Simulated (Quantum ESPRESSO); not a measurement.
# AlN (F-43m): mode Grüneisen parameters from a pressure series

Aim: pressure coefficients and Grüneisen parameters of the optical modes of AlN (F-43m).

Method: DFT LDA, scalar-relativistic, plane waves, PseudoDojo norm-conserving pseudopotentials, in Quantum ESPRESSO 7.5.

## (1) The relaxed structure

The structure is cubic, space group F-43m (No. 216). Conventional cell: a = 4.333 Å, b = 4.333 Å, c = 4.333 Å, α = 90.00°, β = 90.00°, γ = 90.00°. Al has 4 N at 1.88 Å nearest. Nearest to N lie 4 Al at 1.88 Å. Farther neighbours and most contacts between anions are not listed.

Coordinates:

```
CELL_PARAMETERS angstrom
-2.16650 0.00000 2.16650
0.00000 2.16650 2.16650
-2.16650 2.16650 0.00000
ATOMIC_POSITIONS crystal
Al 0.00000 0.00000 0.00000
N 0.75000 0.75000 0.75000
```

This is the cell after its relaxation at this level of theory, not the database cell from which that began.

## (2) Runs at several pressures

At each target pressure cell and atoms are relaxed, then the response at Γ is solved (no LO-TO term, no sum rule). Modes are followed by their symmetry labels, the optical ones numbered from below. Cutoff 92 Ry, k mesh 8×8×8. The relaxations use a cutoff a fifth higher.

From the response at 20 GPa:

The log of the run:

```text
[banners, grids, parts of the stress and lines that vanish by symmetry left out]
Program PHONON v.7.5
     Reading xml data from directory:

[...]
Exchange-correlation= PW
                           (   1   4   0   0   0   0   0)
[...]
kinetic-energy cut-off    =      92.0000  Ry
     charge density cut-off    =     368.0000  Ry
     convergence threshold     =      1.0E-18
[...]
Exchange-correlation= PW
                           (   1   4   0   0   0   0   0)
[...]
q = (   0.0000000   0.0000000   0.0000000 )
     25 Sym.Ops. (with q -> -q+G )
     G cutoff =  591.9496  (  15065 G-vectors)     FFT grid: ( 36, 36, 36)
     number of k points=    29
[...]
Mode symmetry, T_d (-43m)  point group:
[...]
Dielectric constant
[...]
End of electric fields calculation
          Dielectric constant in cartesian axis
          (       4.386065408       0.000000000      -0.000000000 )
          (       0.000000000       4.386065408      -0.000000000 )
          (       0.000000000      -0.000000000       4.386065408 )
          Effective charges (d Force / dE) in cartesian axis without acoustic sum rule applied (asr)
           atom    1  Al    Mean Z*:        2.51731
      Ex  (        2.51731       -0.00000       -0.00000 )
      Ey  (       -0.00000        2.51731        0.00000 )
      Ez  (       -0.00000        0.00000        2.51731 )
           atom    2  N     Mean Z*:       -2.52031
      Ex  (       -2.52031       -0.00000        0.00000 )
      Ey  (        0.00000       -2.52031        0.00000 )
      Ez  (        0.00000        0.00000       -2.52031 )
          Effective charges Sum: Mean:       -0.00300
[...]
Effective charges (d Force / dE) in cartesian axis with asr applied:
           atom    1  Al    Mean Z*:        2.51881
[...]
atom    2  N     Mean Z*:       -2.51881
[...]
Representation #   1 modes #   1   2   3
[...]
End of self-consistent calculation
     Convergence has been achieved
     Representation #   2 modes #   4   5   6
[...]
End of self-consistent calculation
     Convergence has been achieved
[...]
Dielectric constant in cartesian axis
          (       4.386065408       0.000000000      -0.000000000 )
          (       0.000000000       4.386065408      -0.000000000 )
          (       0.000000000      -0.000000000       4.386065408 )
          Effective charges (d Force / dE) in cartesian axis without acoustic sum rule applied (asr)
           atom    1  Al    Mean Z*:        2.51731
      Ex  (        2.51731       -0.00000       -0.00000 )
      Ey  (       -0.00000        2.51731        0.00000 )
      Ez  (       -0.00000        0.00000        2.51731 )
           atom    2  N     Mean Z*:       -2.52031
      Ex  (       -2.52031       -0.00000        0.00000 )
      Ey  (        0.00000       -2.52031        0.00000 )
      Ez  (        0.00000        0.00000       -2.52031 )
          Effective charges Sum: Mean:       -0.00300
[...]
Effective charges (d Force / dE) in cartesian axis with asr applied:
           atom    1  Al    Mean Z*:        2.51881
[...]
atom    2  N     Mean Z*:       -2.51881
[...]
q = (    0.000000000   0.000000000   0.000000000 )
[...]
freq (    1) =       0.052827 [THz] =       1.762107 [cm-1]
     freq (    2) =       0.052827 [THz] =       1.762107 [cm-1]
     freq (    3) =       0.052827 [THz] =       1.762107 [cm-1]
     freq (    4) =      22.483783 [THz] =     749.978283 [cm-1]
     freq (    5) =      22.483783 [THz] =     749.978283 [cm-1]
     freq (    6) =      22.483783 [THz] =     749.978283 [cm-1]
[...]
Mode symmetry, T_d (-43m)  point group:
     freq (   1-   3) =          1.8  [cm-1]   --> T_2  G_15 P_4   I+R
     freq (   4-   6) =        750.0  [cm-1]   --> T_2  G_15 P_4   I+R

   JOB DONE.
```

The run near 4.0 GPa is held back.

```
pressure (GPa)  volume (Å³/atom)  T2 (cm⁻¹)
         -3.98            10.372     650.76
          0.02            10.169     669.49
          4.02             9.984          ?
          8.02             9.814     703.98
         12.03             9.656     719.99
         16.03             9.510     735.29
         20.03             9.374     749.98
```

## (3) The fit

With u = ln(V/V₀), counted from the first relaxed cell, a cubic through P(u) has the slope −B at u = 0, which gives B = 210 GPa. Polynomials ln ω = ln ω₀ − γ u + c u² + d u³ through the other rows give γ, and the pressure coefficient is dω/dP = γ ω₀ / B. The held-back run has u = -0.0184.

```csv
mode,ω₀ (cm⁻¹),γ,c,d,dω/dP (cm⁻¹/GPa),secant from -4 to 8 GPa,predicted at 4.0 GPa
T2,669.5,1.426,-0.41,-0.2,4.54,4.43,687.2
```

## (4) The run that was held back

The log of the run:

```text
[banners, grids, parts of the stress and lines that vanish by symmetry left out]
[banner, memory and clock lines left out]
Program PHONON v.7.5

[...]
Exchange-correlation= PW
                           (   1   4   0   0   0   0   0)
[...]
kinetic-energy cut-off    =      92.0000  Ry
     charge density cut-off    =     368.0000  Ry
     convergence threshold     =      1.0E-18
[...]
Exchange-correlation= PW
                           (   1   4   0   0   0   0   0)
[...]
q = (   0.0000000   0.0000000   0.0000000 )
     25 Sym.Ops. (with q -> -q+G )
     G cutoff =  617.3623  (  16145 G-vectors)     FFT grid: ( 36, 36, 36)
     number of k points=    29
[...]
Mode symmetry, T_d (-43m)  point group:
[...]
Dielectric constant
[...]
End of electric fields calculation
          Dielectric constant in cartesian axis
          (       4.470913257       0.000000000       0.000000000 )
          (       0.000000000       4.470913257      -0.000000000 )
          (       0.000000000      -0.000000000       4.470913257 )
          Effective charges (d Force / dE) in cartesian axis without acoustic sum rule applied (asr)
           atom    1  Al    Mean Z*:        2.52583
      Ex  (        2.52583        0.00000       -0.00000 )
      Ey  (        0.00000        2.52583        0.00000 )
      Ez  (       -0.00000        0.00000        2.52583 )
           atom    2  N     Mean Z*:       -2.52890
      Ex  (       -2.52890       -0.00000       -0.00000 )
      Ey  (       -0.00000       -2.52890       -0.00000 )
      Ez  (       -0.00000       -0.00000       -2.52890 )
[...]
Representation #   1 modes #   1   2   3
[...]
End of self-consistent calculation
     Convergence has been achieved
     Representation #   2 modes #   4   5   6
[...]
End of self-consistent calculation
     Convergence has been achieved
[...]
Dielectric constant in cartesian axis
          (       4.470913257       0.000000000       0.000000000 )
          (       0.000000000       4.470913257      -0.000000000 )
          (       0.000000000      -0.000000000       4.470913257 )
          Effective charges (d Force / dE) in cartesian axis without acoustic sum rule applied (asr)
           atom    1  Al    Mean Z*:        2.52583
      Ex  (        2.52583        0.00000       -0.00000 )
      Ey  (        0.00000        2.52583        0.00000 )
      Ez  (       -0.00000        0.00000        2.52583 )
           atom    2  N     Mean Z*:       -2.52890
      Ex  (       -2.52890       -0.00000       -0.00000 )
      Ey  (       -0.00000       -2.52890       -0.00000 )
      Ez  (       -0.00000       -0.00000       -2.52890 )
          Effective charges Sum: Mean:       -0.00306
[...]
Effective charges (d Force / dE) in cartesian axis with asr applied:
           atom    1  Al    Mean Z*:        2.52736
[...]
atom    2  N     Mean Z*:       -2.52736
[...]
q = (    0.000000000   0.000000000   0.000000000 )
[...]
freq (    1) =       0.063142 [THz] =       2.106189 [cm-1]
     freq (    2) =       0.063142 [THz] =       2.106189 [cm-1]
     freq (    3) =       0.063142 [THz] =       2.106189 [cm-1]
     freq (    4) =      20.601502 [THz] =     687.192127 [cm-1]
     freq (    5) =      20.601502 [THz] =     687.192127 [cm-1]
     freq (    6) =      20.601502 [THz] =     687.192127 [cm-1]
[...]
Mode symmetry, T_d (-43m)  point group:
     freq (   1-   3) =          2.1  [cm-1]   --> T_2  G_15 P_4   I+R
     freq (   4-   6) =        687.2  [cm-1]   --> T_2  G_15 P_4   I+R
```

It gives 687.19 (T2) cm⁻¹; the miss is 0.01 cm⁻¹.

## (5) What came out

- pressure coefficient of T2: 4.54 cm⁻¹/GPa
- bulk modulus: 210 GPa

What this shows: The T2 mode of AlN (F-43m) shifts by 4.5 cm⁻¹ a GPa at zero pressure. These are harmonic values at zero temperature for the structure held in this symmetry; a run at Γ can't show instabilities elsewhere in the zone, and a change of phase was not looked for.

Measured cost of this study's runs, whether or not they are used above (LDA, AlN, 2 atoms, k-mesh 8×8×8, cutoff 92 Ry):

| program | run | hardware | runs | wall time |
| --- | --- | --- | --- | --- |
| Quantum ESPRESSO's pw.x | SCF | 4 MPI ranks of Arm Neoverse V1, shared host | 7 | 4 to 7.7 s each |
| Quantum ESPRESSO's ph.x | phonons by linear response | 4 MPI ranks of Arm Neoverse V1, shared host | 6 | 31 to 33 s each |
| Quantum ESPRESSO's ph.x | phonons by linear response | 4 MPI ranks of Arm Neoverse V1, overloaded host | 1 | 3.2 min |

Each time is that of one step. Some steps read the files of earlier runs, which need not all be listed here.

[Host names and launcher messages were left out of these logs when they were recorded.]

[Logs are printed without paths, hosts, clocks, repeated set-up lines and the standing remarks that a program may print on its own settings, such as how far it seeks lower states.]

[Hosts, paths, dates, database ids (printed as entryN), source tags and the programs' standing remarks are cut or masked in the printed files.]
